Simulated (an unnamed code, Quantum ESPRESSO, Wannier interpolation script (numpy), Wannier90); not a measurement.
# Ni: intrinsic Hall effects, part 2 of 3

How large a transverse current does the Berry curvature of Ni drive, and how does it follow the filling?

Quantum ESPRESSO and Wannier90; PBE, plane waves, spinors with spin–orbit coupling; Wannier interpolation.

So far. Step 2 (Self-consistent run): The run ends ferromagnetic, in the typed pattern.

## Step 7: Check of the interpolation

Level of this step: PBE plane-wave DFT on spinors with spin-orbit coupling, PseudoDojo norm-conserving fully relativistic potentials; Wannier interpolation (Wannier90).

Before any sum the model is held against the path.

w.win reads:

```
(the same file with)
geninterp = true
```

Started as:

```console
OMP_NUM_THREADS=1 postw90.x w > geninterp.out
```

Log:

```text
[excerpt: banners, tables of k-points and intermediate centres left out]
                                    SYSTEM
                                    ------
                              Lattice Vectors (Ang)
                    a_1     0.000000   1.761935   1.761935
                    a_2     1.761935   0.000000   1.761935
                    a_3     1.761935   1.761935   0.000000
                   Unit Cell Volume:      10.93955  (Ang^3)
                        Reciprocal-Space Vectors (Ang^-1)
                    b_1    -1.783035   1.783035   1.783035
                    b_2     1.783035  -1.783035   1.783035
                    b_3     1.783035   1.783035  -1.783035
 *----------------------------------------------------------------------------*
 |   Site       Fractional Coordinate          Cartesian Coordinate (Ang)     |
 +----------------------------------------------------------------------------+
 | ni   1   0.00000   0.00000   0.00000   |    0.00000   0.00000   0.00000    |
 *----------------------------------------------------------------------------*
 *-------------------------------- POSTW90 -----------------------------------*
 |  Number of Wannier Functions               :                18             |
 |  Number of electrons per state             :                 1             |
 |  Scissor shift applied to conduction bands :             0.000             |
 |  Number of valence bands                   :       not defined             |
 |  Fermi energy (eV)                         :             0.000             |
 |  Output verbosity (1=low, 5=high)          :                 1             |
 |  Timing Level (1=low, 5=high)              :                 1             |
 |  Optimisation (0=memory, 3=speed)          :                 3             |
[... cut ...]
 |  Global interpolation k-points defined     :                 F             |
 *----------------------------------------------------------------------------*
 *----------------------------------------------------------------------------*
 *------------------------Generic Band Interpolation--------------------------*
 |  Compute Properties at given k-points      :                 T             |
 |  Calculate band gradients                  :                 F             |
 |  Write data into a single file             :                 T             |
 *----------------------------------------------------------------------------*
 *---------------------------------- K-MESH ----------------------------------*
 +----------------------------------------------------------------------------+
 |                    Distance to Nearest-Neighbour Shells                    |
 |                    ------------------------------------                    |
 |          Shell             Distance (Ang^-1)          Multiplicity         |
 |          -----             -----------------          ------------         |
 +----------------------------------------------------------------------------+
 | The b-vectors are chosen automatically                                     |
 | The following shells are used:                       1                     |
 +----------------------------------------------------------------------------+
 |                        Shell   # Nearest-Neighbours                        |
 |                        -----   --------------------                        |
 |                          1               8                                 |
 +----------------------------------------------------------------------------+
 | Completeness relation is fully satisfied [Eq. (B1), PRB 56, 12847 (1997)]  |
 +----------------------------------------------------------------------------+
 |                  b_k Vectors (Ang^-1) and Weights (Ang^2)                  |
 |                  ----------------------------------------                  |
 |            No.         b_k(x)      b_k(y)      b_k(z)        w_b           |
 |            ---        --------------------------------     --------        |
 +----------------------------------------------------------------------------+
 |                           b_k Directions (Ang^-1)                          |
 |                           -----------------------                          |
 |            No.           x           y           z                         |
 |            ---        --------------------------------                     |
 +----------------------------------------------------------------------------+
 Reading restart information from file w.chk :
 written on   at 21:04:25 ... done
 *---------------------------------------------------------------------------*
 |                      Generic Band Interpolation routines                  |
 *---------------------------------------------------------------------------*
 |                                All done.                                  |
 *---------------------------------------------------------------------------*
 All done: postw90 exiting
```

Hardware: 1 MPI rank of Arm Neoverse N1, shared host.

Wannier model against the run's bands. The electronic bands at the labelled points (eV, zero at the Fermi level; # counts the bands kept):

```tsv
point	#7	#8	#9	#10	#11	#12
Γ	-1.68	-1.64	-1.35	-1.34	-0.64	-0.64
halfway	-1.73	-1.37	-1.03	-0.80	-0.79	-0.28
X	-0.59	0.09	0.41	0.42	2.14	2.21
halfway	-0.70	-0.46	-0.08	0.34	3.38	3.53
U	-1.21	-0.88	-0.49	0.14	5.74	5.97
halfway	-1.49	-0.79	-0.77	0.23	6.30	6.51
K	-1.21	-0.89	-0.48	0.14	5.74	5.97
halfway	-1.79	-1.68	-1.10	-0.97	-0.53	0.29
Γ	-1.68	-1.64	-1.35	-1.34	-0.64	-0.64
halfway	-1.56	-1.45	-1.33	-1.27	-0.54	-0.48
L	-0.76	-0.71	-0.38	-0.30	0.16	0.20
```

The same for DFT:

```tsv
point	#7	#8	#9	#10	#11	#12
Γ	-1.68	-1.64	-1.35	-1.34	-0.64	-0.64
X	-0.60	0.09	0.41	0.42	2.27	2.33
U	-1.21	-0.88	-0.49	0.14	5.57	5.81
K	-1.21	-0.89	-0.49	0.14	5.57	5.81
Γ	-1.68	-1.64	-1.35	-1.34	-0.64	-0.64
L	-0.77	-0.71	-0.47	-0.39	0.15	0.20
```

Numbers from this step:

```yaml
miss_along_the_path_near_the_fermi_energy_r_m_s: 0.0128 eV
miss_along_the_path_near_the_fermi_energy_largest: 0.0977 eV
```

## Step 8: Hall conductivity by postw90

postw90 sums the same curvature point by point at zero temperature, here on a coarse mesh as a check of size and sign.

w.win reads:

```
(the same file with)
berry = true
berry_task = ahc
berry_kmesh = 63 63 63
berry_curv_adpt_kmesh = 5
berry_curv_adpt_kmesh_thresh = 100
fermi_energy_min = 17.5048
fermi_energy_max = 19.5048
fermi_energy_step = 0.1
```

Started as:

```console
OMP_NUM_THREADS=1 mpirun -n 16 postw90.x w > ahc.out
```

Log:

```text
[excerpt: banners, tables of k-points and intermediate centres left out]
                                    SYSTEM
                                    ------
                              Lattice Vectors (Ang)
                    a_1     0.000000   1.761935   1.761935
                    a_2     1.761935   0.000000   1.761935
                    a_3     1.761935   1.761935   0.000000
                   Unit Cell Volume:      10.93955  (Ang^3)
                        Reciprocal-Space Vectors (Ang^-1)
                    b_1    -1.783035   1.783035   1.783035
                    b_2     1.783035  -1.783035   1.783035
                    b_3     1.783035   1.783035  -1.783035
 *----------------------------------------------------------------------------*
 |   Site       Fractional Coordinate          Cartesian Coordinate (Ang)     |
 +----------------------------------------------------------------------------+
 | ni   1   0.00000   0.00000   0.00000   |    0.00000   0.00000   0.00000    |
 *----------------------------------------------------------------------------*
 *-------------------------------- POSTW90 -----------------------------------*
 |  Number of Wannier Functions               :                18             |
 |  Number of electrons per state             :                 1             |
 |  Scissor shift applied to conduction bands :             0.000             |
 |  Number of valence bands                   :       not defined             |
 |  Fermi energy     :      21 steps from   17.505 to   19.505 eV             |
 |  Output verbosity (1=low, 5=high)          :                 1             |
 |  Timing Level (1=low, 5=high)              :                 1             |
 |  Optimisation (0=memory, 3=speed)          :                 3             |
[... cut ...]
 ==========    -5.2955    -5.2955   886.1871
 Fermi energy (ev):   18.5048
  Points triggering refinement:  836( 0.33%)
 AHC (S/cm)       x          y          z
 ==========   -32.5386   -32.5386  1673.1317
 Fermi energy (ev):   18.6048
  Points triggering refinement:  652( 0.26%)
 AHC (S/cm)       x          y          z
 ==========    -0.4690    -0.4690  1449.2951
 Fermi energy (ev):   18.7048
  Points triggering refinement:  322( 0.13%)
 AHC (S/cm)       x          y          z
 ==========    -3.7714    -3.7714  1392.9372
 Fermi energy (ev):   18.8048
  Points triggering refinement:   58( 0.02%)
 AHC (S/cm)       x          y          z
 ==========    -0.0704    -0.0704   892.1335
 Fermi energy (ev):   18.9048
  Points triggering refinement:   24( 0.01%)
 AHC (S/cm)       x          y          z
 ==========    -0.0003    -0.0003   486.7668
 Fermi energy (ev):   19.0048
  Points triggering refinement:    0( 0.00%)
 AHC (S/cm)       x          y          z
 ==========     0.0000     0.0000   291.7258
 Fermi energy (ev):   19.1048
  Points triggering refinement:    0( 0.00%)
 AHC (S/cm)       x          y          z
 ==========     0.0000     0.0000   217.8890
 Fermi energy (ev):   19.2048
  Points triggering refinement:    0( 0.00%)
 AHC (S/cm)       x          y          z
 ==========     0.0000     0.0000   175.5280
 Fermi energy (ev):   19.3048
  Points triggering refinement:    0( 0.00%)
 AHC (S/cm)       x          y          z
 ==========     0.0000     0.0000   141.5946
 Fermi energy (ev):   19.4048
  Points triggering refinement:    0( 0.00%)
 AHC (S/cm)       x          y          z
 ==========     0.0000     0.0000   119.5431
 Fermi energy (ev):   19.5048
  Points triggering refinement:    0( 0.00%)
 AHC (S/cm)       x          y          z
 ==========     0.0000     0.0000   100.1667
 All done: postw90 exiting
```

T = 0 K, mesh [63, 63, 63]. Anomalous Hall conductivity against shift of the Fermi energy, zero at the Fermi energy typed for the model:

```tsv
shift of the Fermi energy (eV)	yz = zx (S/cm)	xy (S/cm)
-1.000	2.1	-1546
-0.900	15.9	-1763
-0.800	8.8	-2290
-0.700	12	-2321
-0.600	1	-862
-0.500	-1	-494
-0.400	0.3	-227
-0.300	-0.8	-4.6
-0.200	-0.2	363
-0.100	-5.3	886
0.000	-32.5	1673
0.100	-0.5	1449
0.200	-3.8	1393
0.300	-0.1	892
0.400	0	487
0.500	0	292
0.600	0	218
0.700	0	176
0.800	0	142
0.900	0	120
1.000	0	100
```

The scan is centred on the Fermi energy typed for the model. At zero temperature and on this coarse mesh it is a rough check: at zero shift it gives (-32, -32, 1673) S/cm, and the dense sum at 300 K, made further on, gives (0, 0, 2138) at a Fermi energy moved by +16 meV.

## Step 9: Orbital magnetisation by postw90

The orbital magnetisation comes from the same model with one more set of matrix elements.

w.win reads:

```
(the same file with)
berry = true
berry_task = morb
berry_kmesh = 77 77 77
fermi_energy = 18.5048
```

Started as:

```console
OMP_NUM_THREADS=1 mpirun -n 16 postw90.x w > morb.out
```

Log:

```text
[excerpt: banners, tables of k-points and intermediate centres left out]
                                    SYSTEM
                                    ------
                              Lattice Vectors (Ang)
                    a_1     0.000000   1.761935   1.761935
                    a_2     1.761935   0.000000   1.761935
                    a_3     1.761935   1.761935   0.000000
                   Unit Cell Volume:      10.93955  (Ang^3)
                        Reciprocal-Space Vectors (Ang^-1)
                    b_1    -1.783035   1.783035   1.783035
                    b_2     1.783035  -1.783035   1.783035
                    b_3     1.783035   1.783035  -1.783035
 *----------------------------------------------------------------------------*
 |   Site       Fractional Coordinate          Cartesian Coordinate (Ang)     |
 +----------------------------------------------------------------------------+
 | ni   1   0.00000   0.00000   0.00000   |    0.00000   0.00000   0.00000    |
 *----------------------------------------------------------------------------*
 *-------------------------------- POSTW90 -----------------------------------*
 |  Number of Wannier Functions               :                18             |
 |  Number of electrons per state             :                 1             |
 |  Scissor shift applied to conduction bands :             0.000             |
 |  Number of valence bands                   :       not defined             |
 |  Fermi energy (eV)                         :            18.505             |
 |  Output verbosity (1=low, 5=high)          :                 1             |
 |  Timing Level (1=low, 5=high)              :                 1             |
 |  Optimisation (0=memory, 3=speed)          :                 3             |
[... cut ...]
 |  Upper eigenvalue for optical responses    :            22.167             |
 |  Using global smearing parameters                                          |
 |  Grid size                                 :    77 x  77 x  77             |
 |  Adaptive refinement                       :              none             |
 *----------------------------------------------------------------------------*
 *---------------------------------- K-MESH ----------------------------------*
 +----------------------------------------------------------------------------+
 |                    Distance to Nearest-Neighbour Shells                    |
 |                    ------------------------------------                    |
 |          Shell             Distance (Ang^-1)          Multiplicity         |
 |          -----             -----------------          ------------         |
 +----------------------------------------------------------------------------+
 | The b-vectors are chosen automatically                                     |
 | The following shells are used:                       1                     |
 +----------------------------------------------------------------------------+
 |                        Shell   # Nearest-Neighbours                        |
 |                        -----   --------------------                        |
 |                          1               8                                 |
 +----------------------------------------------------------------------------+
 | Completeness relation is fully satisfied [Eq. (B1), PRB 56, 12847 (1997)]  |
 +----------------------------------------------------------------------------+
 |                  b_k Vectors (Ang^-1) and Weights (Ang^2)                  |
 |                  ----------------------------------------                  |
 |            No.         b_k(x)      b_k(y)      b_k(z)        w_b           |
 |            ---        --------------------------------     --------        |
 +----------------------------------------------------------------------------+
 |                           b_k Directions (Ang^-1)                          |
 |                           -----------------------                          |
 |            No.           x           y           z                         |
 |            ---        --------------------------------                     |
 +----------------------------------------------------------------------------+
 Reading restart information from file w.chk :
 written on   at 21:04:25 ... done
 Reading overlaps from w.mmn in get_AA_R
 Reading overlaps from w.mmn in get_BB_R
 Reading uHu overlaps from w.uHu in get_CC_R
 Properties calculated in module  b e r r y
   * Orbital magnetization
 Interpolation grid: 77 77 77
 Fermi energy (ev) =   18.504800
 M_orb (bohr magn/cell)        x          y          z
 ======================      0.0000000017     0.0000000015    -0.0558176492
 All done: postw90 exiting
```

M_orb = (0.0000, 0.0000, -0.0558) μB a cell, in postw90's sign (it counts the electron's negative charge, so orbital angular momentum parallel to the spin gives a negative number along the spin axis). The atom-centred orbital moment of the model is 0.057 μB; the modern theory also counts itinerant currents.

(Continued in part 3 of 3.)

[Logs and program files are shortened in this print: banners, set-up blocks, solver, clock and traceback lines can be left out without a mark of their own.]

[Logs are printed without paths, hosts, clocks, repeated set-up lines and the standing remarks that a program may print on its own settings, such as how far it seeks lower states.]

[Hosts, paths, dates, database ids (printed as entryN), source tags and the programs' standing remarks are cut or masked in the printed files.]

[Where a cell is said to come from a database of computed structures, the database is the Materials Project.]

[Lattice constants of own cells that a recipe calls measured were typed without a cited source.]

[This study's Quantum ESPRESSO runs used version 7.5.]
